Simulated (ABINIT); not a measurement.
# Beyond one shot: RbCdF3 (Pm-3m), part 2 of 3

Aim: iterate the self-energy on RbCdF3 (Pm-3m) and follow the gap from cycle to cycle.

ABINIT 10.8.3; LDA and many-body steps on it, plane waves. Known limits of the many-body steps: not at the basis limit; d shell near the gap, gap tends to lie low; no spin-orbit coupling; coarse k mesh.

So far. Step 5 (evGW0, cycle 1): Against G0W0 in ABINIT (2×2×2 mesh, 82 bands, screening to 106.1 eV, Godby-Needs plasmon pole), the gap moves by +0.592 eV. This first cycle still uses the starting levels; it takes the full correction, at all points of the mesh, and its linearised value is 6.320 eV. Step 6 (evGW0, cycle 2): Against the cycle before, the gap moves by −0.126 eV.

### Step 7. evGW0, cycle 3

Level of this step: evGW0 on LDA, plane waves, norm-conserving pseudopotentials (ABINIT).

run.abi

```
acell 3*1.0 Angstrom
rprim 
  4.424980730000 0.000000000000 0.000000000000
  0.000000000000 4.424980730000 0.000000000000
  0.000000000000 0.000000000000 4.424980730000
ntypat 3
znucl 37 48 9
natom 5
typat 1 2 3 3 3
xred 
  0.000000000000 0.000000000000 0.000000000000
  0.500000000000 0.500000000000 0.500000000000
  0.000000000000 0.500000000000 0.500000000000
  0.500000000000 0.000000000000 0.500000000000
  0.500000000000 0.500000000000 0.000000000000
pp_dirpath "pseudos"
pseudos "Rb.upf, Cd.upf, F.upf"
ecut 47
ngkpt 2 2 2
nshiftk 1
shiftk 0 0 0
kptopt 1
chksymbreak 0
istwfk *1
occopt 1
irdwfk 1
optdriver 4
nband 82
gwcalctyp 10
ecutsigx 47
symsigma 1
nkptgw 4
kptgw 
  0.0000000000 0.0000000000 0.0000000000
  0.5000000000 0.0000000000 0.0000000000
  0.5000000000 0.5000000000 0.0000000000
  0.5000000000 0.5000000000 0.5000000000
bdgw 
  9 35
  9 35
  9 35
  9 35
ecuteps 3.9
irdscr 1
ppmodel 1
irdqps 1
indata_prefix "in"
outdata_prefix "out"
tmpdata_prefix "tmp"
```

On the command line:

```
> OMP_NUM_THREADS=1 mpirun -n 8 abinit run.abi > log
```

Log:

```text
.Version 10.8.3 of ABINIT. v10.8.2 released Aug 2026.

 Symmetries : space group Pm -3 m (#221); Bravais cP (primitive cubic)
[... echo of the input left out ...]
== DATASET  1 ==================================================================
-   mpi_nproc: 8, omp_nthreads: 1 (-1 if OMP is not activated)

--- !DatasetInfo
iteration_state: {dtset: 1, }
dimensions: {natom: 5, nkpt: 4, mband: 82, nsppol: 1, nspinor: 1, nspden: 1, mpw: 9045, }
cutoff_energies: {ecut:  47.0, pawecutdg:  -1.0, }
[...]
.  kptgw no:  2; Maximum DeltaE = (  -0.003  -0.000) for band index: 18
.  kptgw no:  3; Maximum DeltaE = (  -0.002   0.000) for band index: 18
.  kptgw no:  4; Maximum DeltaE = (  -0.000  -0.000) for band index: 21

== END DATASET(S) ==============================================================
================================================================================

 -outvars: echo values of variables after computation  --------
           etotal      0.0000000000E+00
            nband          82
             nkpt           4
          spgroup         221
 [... the other variables as echoed above ...]

 Calculation completed.
```

Elapsed: 25 s, on 8 MPI ranks of Arm Neoverse V1, shared host; peak memory 4.1 GiB; 3.3 min of CPU time.

Numbers from this step:

- quasiparticle gap on the mesh: 6.79 eV
- gap of the density functional on the mesh: 2.920 eV
- k of the valence top: 0.5, 0.5, 0
- k of the conduction bottom: 0, 0, 0
- least direct quasiparticle gap on the computed points: 8.666 eV

Against the cycle before, the gap moves by −0.001 eV.

### Step 8. Screening, 2×2×2 mesh, 82 bands, screening to 106.1 eV

This step: RPA screening on LDA, plane waves, norm-conserving pseudopotentials.

run.abi, as its differences from that of step 7:

```diff
@@ -26,22 +26,13 @@
 irdwfk 1
-optdriver 4
+optdriver 3
 nband 82
+ecuteps 3.9
+inclvkb 2
+awtr 1
+symchi 1
 gwcalctyp 10
-ecutsigx 47
-symsigma 1
-nkptgw 4
-kptgw 
-  0.0000000000 0.0000000000 0.0000000000
-  0.5000000000 0.0000000000 0.0000000000
-  0.5000000000 0.5000000000 0.0000000000
-  0.5000000000 0.5000000000 0.5000000000
-bdgw 
-  9 35
-  9 35
-  9 35
-  9 35
-ecuteps 3.9
-irdscr 1
-ppmodel 1
-irdqps 1
+mbpt_sciss 4.243 eV
+nqptdm 1
+qptdm 
+  0 0 0
 indata_prefix "in"
```

Log:

```text
.Version 10.8.3 of ABINIT. v10.8.2 released Aug 2026.

 Symmetries : space group Pm -3 m (#221); Bravais cP (primitive cubic)
[... echo of the input left out ...]
== DATASET  1 ==================================================================
-   mpi_nproc: 8, omp_nthreads: 1 (-1 if OMP is not activated)

--- !DatasetInfo
iteration_state: {dtset: 1, }
dimensions: {natom: 5, nkpt: 4, mband: 82, nsppol: 1, nspinor: 1, nspden: 1, mpw: 9045, }
cutoff_energies: {ecut:  47.0, pawecutdg:  -1.0, }
electrons: {nelect:   5.00000000E+01, charge:   0.00000000E+00, occopt:   1.00000000E+00, tsmear:   1.00000000E-02, }

 SCREENING: Calculation of the susceptibility and dielectric matrices

 Based on a program developped by R.W. Godby, V. Olevano, G. Onida, and L. Reining.
 Incorporated in ABINIT by V. Olevano, G.-M. Rignanese, and M. Torrent.
.Using double precision arithmetic ; gwpc =  8

[... cell and pseudopotentials left out ...]
--------------------------------------------------------------------------------

 ==== K-mesh for the wavefunctions ====
 Number of points in the irreducible wedge :     4
[... list of points left out ...]
 Together with 48 symmetry operations and time-reversal symmetry
 yields     8 points in the full Brillouin Zone.

 ==== Q-mesh for the screening function ====
 Number of points in the irreducible wedge :     4
[... list of points left out ...]
 Together with 48 symmetry operations and time-reversal symmetry
 yields     8 points in the full Brillouin Zone.

 setmesh: FFT mesh size selected  =    36x   36x   36
          total number of points  =        46656

 vcoul_init : cutoff-mode = AUXILIARY_FUNCTION
 q-points for optical limit:   1
     1)      0.000010    0.000020    0.000030

 Dielectric matrix will be calculated only for some
 selected q points provided by the user through the input variables
 nqptdm and qptdm

- screening: taking advantage of time-reversal symmetry
- Maximum band index for partially occupied states nbvw = 25
- Remaining bands to be divided among processors   nbcw = 57
- Number of bands treated by each node ~7

 rdqps: reading QP wavefunctions of the previous step
        looking for file in_QPS
 file not found, 1st iteration initialized with KS eigenelements

 screening : performing a first self-consistency
 update of the energies in W by a scissor operator
 applying a scissor operator of [eV] :   4.243

 Number of electrons calculated from density =   50.0000; Expected =   50.0000
 average of density, n =  0.085514
 r_s =    1.4081
 omega_plasma =   28.2082 [eV]

 calculating chi0 at frequencies [eV] :
  1    0.000000E+00    0.000000E+00
  2    0.000000E+00    2.820819E+01

--------------------------------------------------------------------------------
  q-point number  1        q = ( 0.000000, 0.000000, 0.000000) [r.l.u.]
--------------------------------------------------------------------------------
[... chi0 elements left out ...]
 For q-point:  0.000010 0.000020 0.000030
  dielectric constant =   2.0384
  dielectric constant without local fields =   2.1484

  Average fulfillment of the sum rule on Im[epsilon] for q-point    1 :     40.83  [%]
[... wings left out ...]
== END DATASET(S) ==============================================================
================================================================================

 -outvars: echo values of variables after computation  --------
           etotal      0.0000000000E+00
            nband          82
             nkpt           4
          spgroup         221
 [... the other variables as echoed above ...]

 Calculation completed.
```

Run time: 9.3 s. Hardware: 8 MPI ranks; peak memory 1.8 GiB; 73 s of CPU time.

Numbers from this step:

```
ε∞ with local fields, on this mesh, along the program's q direction : 2.038
the same without local fields                                       : 2.148
plasma frequency                                                    : 28.21 eV
plane waves in the screening matrix                                 : 203
```

This screening uses the functional's bands under a rigid shift, the mean opening of the cycle before.

### Step 9. Screening, 2×2×2 mesh, 82 bands, screening to 106.1 eV

This step: RPA screening on LDA from quasiparticle energies, plane waves, norm-conserving pseudopotentials.

run.abi, as its differences from that of step 8:

```diff
@@ -32,7 +32,9 @@
 symchi 1
+irdqps 1
 gwcalctyp 10
-mbpt_sciss 4.243 eV
-nqptdm 1
+nqptdm 3
 qptdm 
-  0 0 0
+  0.5000000000 0.0000000000 0.0000000000
+  0.5000000000 0.5000000000 0.0000000000
+  0.5000000000 0.5000000000 0.5000000000
 indata_prefix "in"
```

mrgscr.stdin

```
2
merged
q0_SCR
out_SCR
1
```

On the command line:

```
> OMP_NUM_THREADS=1 mpirun -n 8 abinit run.abi > log; mrgscr < mrgscr.stdin
```

Log:

```text
.Version 10.8.3 of ABINIT. v10.8.2 released Aug 2026.

 Symmetries : space group Pm -3 m (#221); Bravais cP (primitive cubic)
[... echo of the input left out ...]
== DATASET  1 ==================================================================
-   mpi_nproc: 8, omp_nthreads: 1 (-1 if OMP is not activated)

--- !DatasetInfo
iteration_state: {dtset: 1, }
dimensions: {natom: 5, nkpt: 4, mband: 82, nsppol: 1, nspinor: 1, nspden: 1, mpw: 9045, }
cutoff_energies: {ecut:  47.0, pawecutdg:  -1.0, }
[...]
q-point number  1        q = ( 0.500000, 0.000000, 0.000000) [r.l.u.]
--------------------------------------------------------------------------------
[... chi0 elements left out ...]
  Average fulfillment of the sum rule on Im[epsilon] for q-point    2 :     48.75  [%]

--------------------------------------------------------------------------------
  q-point number  2        q = ( 0.500000, 0.500000, 0.000000) [r.l.u.]
--------------------------------------------------------------------------------
[... chi0 elements left out ...]
  Average fulfillment of the sum rule on Im[epsilon] for q-point    3 :     46.05  [%]

 [... 1 further q-points ...]
```

Run time: 6.6 s. Hardware: 8 MPI ranks; peak memory 1.6 GiB; 51 s of CPU time.

Numbers from this step:

```
plasma frequency                    : 28.21 eV
plane waves in the screening matrix : 203
```

This screening reads the quasiparticle levels of the cycle before.

### Step 10. evGW, cycle 1

This step: evGW on LDA, plane waves, norm-conserving pseudopotentials.

run.abi, as its differences from that of step 9:

```diff
@@ -26,12 +26,10 @@
 irdwfk 1
-optdriver 3
+optdriver 4
 nband 82
-ecuteps 3.9
-inclvkb 2
-awtr 1
-symchi 1
-irdqps 1
 gwcalctyp 10
-nqptdm 3
-qptdm 
+ecutsigx 47
+symsigma 1
+nkptgw 4
+kptgw 
+  0.0000000000 0.0000000000 0.0000000000
   0.5000000000 0.0000000000 0.0000000000
@@ -39,2 +37,11 @@
   0.5000000000 0.5000000000 0.5000000000
+bdgw 
+  9 35
+  9 35
+  9 35
+  9 35
+ecuteps 3.9
+irdscr 1
+ppmodel 1
+irdqps 1
 indata_prefix "in"
```

On the command line:

```
> OMP_NUM_THREADS=1 mpirun -n 8 abinit run.abi > log
```

Log:

```text
.Version 10.8.3 of ABINIT. v10.8.2 released Aug 2026.

 Symmetries : space group Pm -3 m (#221); Bravais cP (primitive cubic)
[... echo of the input left out ...]
== DATASET  1 ==================================================================
-   mpi_nproc: 8, omp_nthreads: 1 (-1 if OMP is not activated)

--- !DatasetInfo
iteration_state: {dtset: 1, }
dimensions: {natom: 5, nkpt: 4, mband: 82, nsppol: 1, nspinor: 1, nspden: 1, mpw: 9045, }
cutoff_energies: {ecut:  47.0, pawecutdg:  -1.0, }
[...]
.  kptgw no:  2; Maximum DeltaE = (   0.312   0.000) for band index:  4
.  kptgw no:  3; Maximum DeltaE = (   0.349   0.001) for band index:  4
.  kptgw no:  4; Maximum DeltaE = (   0.323   0.000) for band index:  4

== END DATASET(S) ==============================================================
================================================================================

 -outvars: echo values of variables after computation  --------
           etotal      0.0000000000E+00
            nband          82
             nkpt           4
          spgroup         221
 [... the other variables as echoed above ...]

 Calculation completed.
```

Elapsed: 24 s, on 8 MPI ranks; peak memory 4.2 GiB; 3.2 min of CPU time.

Numbers from this step:

```
quasiparticle gap on the mesh                         : 7.612 eV
gap of the density functional on the mesh             : 2.920 eV
k of the valence top                                  : 0.5, 0.5, 0
k of the conduction bottom                            : 0, 0, 0
least direct quasiparticle gap on the computed points : 9.615 eV
```

Against G0W0 in ABINIT (2×2×2 mesh, 82 bands, screening to 106.1 eV, Godby-Needs plasmon pole), the gap moves by +1.287 eV.

### Step 11. Screening, 2×2×2 mesh, 82 bands, screening to 106.1 eV

This step: RPA screening on LDA, plane waves, norm-conserving pseudopotentials.

run.abi, as its differences from that of step 10:

```diff
@@ -26,22 +26,13 @@
 irdwfk 1
-optdriver 4
+optdriver 3
 nband 82
+ecuteps 3.9
+inclvkb 2
+awtr 1
+symchi 1
 gwcalctyp 10
-ecutsigx 47
-symsigma 1
-nkptgw 4
-kptgw 
-  0.0000000000 0.0000000000 0.0000000000
-  0.5000000000 0.0000000000 0.0000000000
-  0.5000000000 0.5000000000 0.0000000000
-  0.5000000000 0.5000000000 0.5000000000
-bdgw 
-  9 35
-  9 35
-  9 35
-  9 35
-ecuteps 3.9
-irdscr 1
-ppmodel 1
-irdqps 1
+mbpt_sciss 5.120 eV
+nqptdm 1
+qptdm 
+  0 0 0
 indata_prefix "in"
```

Log:

```text
.Version 10.8.3 of ABINIT. v10.8.2 released Aug 2026.

 Symmetries : space group Pm -3 m (#221); Bravais cP (primitive cubic)
[... echo of the input left out ...]
== DATASET  1 ==================================================================
-   mpi_nproc: 8, omp_nthreads: 1 (-1 if OMP is not activated)

--- !DatasetInfo
iteration_state: {dtset: 1, }
dimensions: {natom: 5, nkpt: 4, mband: 82, nsppol: 1, nspinor: 1, nspden: 1, mpw: 9045, }
cutoff_energies: {ecut:  47.0, pawecutdg:  -1.0, }
[...]
[... chi0 elements left out ...]
 For q-point:  0.000010 0.000020 0.000030
  dielectric constant =   1.9881
  dielectric constant without local fields =   2.0916

  Average fulfillment of the sum rule on Im[epsilon] for q-point    1 :     41.95  [%]
[... wings left out ...]
== END DATASET(S) ==============================================================
================================================================================

 -outvars: echo values of variables after computation  --------
           etotal      0.0000000000E+00
            nband          82
             nkpt           4
          spgroup         221
 [... the other variables as echoed above ...]

 Calculation completed.
```

It took 9.3 s on 8 MPI ranks; peak memory 1.8 GiB; 73 s of CPU time.

Numbers from this step:

* ε∞ with local fields, on this mesh, along the program's q direction: 1.988
* the same without local fields: 2.092
* plasma frequency: 28.21 eV
* plane waves in the screening matrix: 203

This screening uses the functional's bands under a rigid shift, the mean opening of the cycle before.

### Step 12. Screening, 2×2×2 mesh, 82 bands, screening to 106.1 eV

This step: RPA screening on LDA from quasiparticle energies, plane waves, norm-conserving pseudopotentials.

run.abi, as its differences from that of step 11:

```diff
@@ -32,7 +32,9 @@
 symchi 1
+irdqps 1
 gwcalctyp 10
-mbpt_sciss 5.120 eV
-nqptdm 1
+nqptdm 3
 qptdm 
-  0 0 0
+  0.5000000000 0.0000000000 0.0000000000
+  0.5000000000 0.5000000000 0.0000000000
+  0.5000000000 0.5000000000 0.5000000000
 indata_prefix "in"
```

mrgscr.stdin is that of step 9.

On the command line:

```
> OMP_NUM_THREADS=1 mpirun -n 8 abinit run.abi > log; mrgscr < mrgscr.stdin
```

Log:

```text
.Version 10.8.3 of ABINIT. v10.8.2 released Aug 2026.

 Symmetries : space group Pm -3 m (#221); Bravais cP (primitive cubic)
[... echo of the input left out ...]
== DATASET  1 ==================================================================
-   mpi_nproc: 8, omp_nthreads: 1 (-1 if OMP is not activated)

--- !DatasetInfo
iteration_state: {dtset: 1, }
dimensions: {natom: 5, nkpt: 4, mband: 82, nsppol: 1, nspinor: 1, nspden: 1, mpw: 9045, }
cutoff_energies: {ecut:  47.0, pawecutdg:  -1.0, }
[...]
q-point number  1        q = ( 0.500000, 0.000000, 0.000000) [r.l.u.]
--------------------------------------------------------------------------------
[... chi0 elements left out ...]
  Average fulfillment of the sum rule on Im[epsilon] for q-point    2 :     49.94  [%]

--------------------------------------------------------------------------------
  q-point number  2        q = ( 0.500000, 0.500000, 0.000000) [r.l.u.]
--------------------------------------------------------------------------------
[... chi0 elements left out ...]
  Average fulfillment of the sum rule on Im[epsilon] for q-point    3 :     47.11  [%]

 [... 1 further q-points ...]
```

The job ended after 6.5 s (8 MPI ranks; peak memory 1.6 GiB; 51 s of CPU time).

Numbers from this step:

- plasma frequency: 28.21 eV
- plane waves in the screening matrix: 203

This screening reads the quasiparticle levels of the cycle before.

### Step 13. evGW, cycle 2

This step: evGW on LDA, plane waves, norm-conserving pseudopotentials.

run.abi, as its differences from that of step 12:

```diff
@@ -26,12 +26,10 @@
 irdwfk 1
-optdriver 3
+optdriver 4
 nband 82
-ecuteps 3.9
-inclvkb 2
-awtr 1
-symchi 1
-irdqps 1
 gwcalctyp 10
-nqptdm 3
-qptdm 
+ecutsigx 47
+symsigma 1
+nkptgw 4
+kptgw 
+  0.0000000000 0.0000000000 0.0000000000
   0.5000000000 0.0000000000 0.0000000000
@@ -39,2 +37,11 @@
   0.5000000000 0.5000000000 0.5000000000
+bdgw 
+  9 35
+  9 35
+  9 35
+  9 35
+ecuteps 3.9
+irdscr 1
+ppmodel 1
+irdqps 1
 indata_prefix "in"
```

On the command line:

```
> OMP_NUM_THREADS=1 mpirun -n 8 abinit run.abi > log
```

Log:

```text
.Version 10.8.3 of ABINIT. v10.8.2 released Aug 2026.

 Symmetries : space group Pm -3 m (#221); Bravais cP (primitive cubic)
[... echo of the input left out ...]
== DATASET  1 ==================================================================
-   mpi_nproc: 8, omp_nthreads: 1 (-1 if OMP is not activated)

--- !DatasetInfo
iteration_state: {dtset: 1, }
dimensions: {natom: 5, nkpt: 4, mband: 82, nsppol: 1, nspinor: 1, nspden: 1, mpw: 9045, }
cutoff_energies: {ecut:  47.0, pawecutdg:  -1.0, }
[...]
.  kptgw no:  2; Maximum DeltaE = (   0.039   0.000) for band index:  4
.  kptgw no:  3; Maximum DeltaE = (  -0.079  -0.000) for band index: 16
.  kptgw no:  4; Maximum DeltaE = (  -0.051   0.002) for band index: 13

== END DATASET(S) ==============================================================
================================================================================

 -outvars: echo values of variables after computation  --------
           etotal      0.0000000000E+00
            nband          82
             nkpt           4
          spgroup         221
 [... the other variables as echoed above ...]

 Calculation completed.
```

The job ended after 24 s (8 MPI ranks; peak memory 4.2 GiB; 3.2 min of CPU time).

This step gave:

```
quasiparticle gap on the mesh                         : 7.735 eV
gap of the density functional on the mesh             : 2.920 eV
k of the valence top                                  : 0.5, 0.5, 0
k of the conduction bottom                            : 0, 0, 0
least direct quasiparticle gap on the computed points : 9.75 eV
```

Against the cycle before, the gap moves by +0.123 eV.

### Step 14. Screening, 2×2×2 mesh, 82 bands, screening to 106.1 eV

This step: RPA screening on LDA, plane waves, norm-conserving pseudopotentials.

run.abi, as its differences from that of step 13:

```diff
@@ -26,22 +26,13 @@
 irdwfk 1
-optdriver 4
+optdriver 3
 nband 82
+ecuteps 3.9
+inclvkb 2
+awtr 1
+symchi 1
 gwcalctyp 10
-ecutsigx 47
-symsigma 1
-nkptgw 4
-kptgw 
-  0.0000000000 0.0000000000 0.0000000000
-  0.5000000000 0.0000000000 0.0000000000
-  0.5000000000 0.5000000000 0.0000000000
-  0.5000000000 0.5000000000 0.5000000000
-bdgw 
-  9 35
-  9 35
-  9 35
-  9 35
-ecuteps 3.9
-irdscr 1
-ppmodel 1
-irdqps 1
+mbpt_sciss 5.244 eV
+nqptdm 1
+qptdm 
+  0 0 0
 indata_prefix "in"
```

Log:

```text
.Version 10.8.3 of ABINIT. v10.8.2 released Aug 2026.

 Symmetries : space group Pm -3 m (#221); Bravais cP (primitive cubic)
[... echo of the input left out ...]
== DATASET  1 ==================================================================
-   mpi_nproc: 8, omp_nthreads: 1 (-1 if OMP is not activated)

--- !DatasetInfo
iteration_state: {dtset: 1, }
dimensions: {natom: 5, nkpt: 4, mband: 82, nsppol: 1, nspinor: 1, nspden: 1, mpw: 9045, }
cutoff_energies: {ecut:  47.0, pawecutdg:  -1.0, }
[...]
[... chi0 elements left out ...]
 For q-point:  0.000010 0.000020 0.000030
  dielectric constant =   1.9815
  dielectric constant without local fields =   2.0841

  Average fulfillment of the sum rule on Im[epsilon] for q-point    1 :     42.11  [%]
[... wings left out ...]
== END DATASET(S) ==============================================================
================================================================================

 -outvars: echo values of variables after computation  --------
           etotal      0.0000000000E+00
            nband          82
             nkpt           4
          spgroup         221
 [... the other variables as echoed above ...]

 Calculation completed.
```

It took 9.3 s on 8 MPI ranks; peak memory 1.8 GiB.

Numbers from this step:

| Quantity | Value |
| --- | --- |
| ε∞ with local fields, on this mesh, along the program's q direction | 1.982 |
| the same without local fields | 2.084 |
| plasma frequency | 28.21 eV |
| plane waves in the screening matrix | 203 |

This screening uses the functional's bands under a rigid shift, the mean opening of the cycle before.

(Continued in part 3 of 3.)

[Paths, hosts, dates, memory and timing lines, banners, echoed tables and standing remarks are left out of the program output.]

[Logs are printed without paths, hosts, clocks, repeated set-up lines and the standing remarks that a program may print on its own settings, such as how far it seeks lower states.]

[Runs of the session that timed out or met a known fault of the program may be left out.]

[Hosts, paths, dates, database ids (printed as entryN), source tags and the programs' standing remarks are cut or masked in the printed files.]

[G0W0 gaps are taken among the corrected bands and points alone; a level outside them can change the order at an edge.]

[Where the unnamed code stands beside ABINIT at settings called matched, ABINIT's density can come from a denser mesh and the files from another edition; pairs whose starting gaps differed by over 0.03 eV were left out, so agreement reads better than it is.]
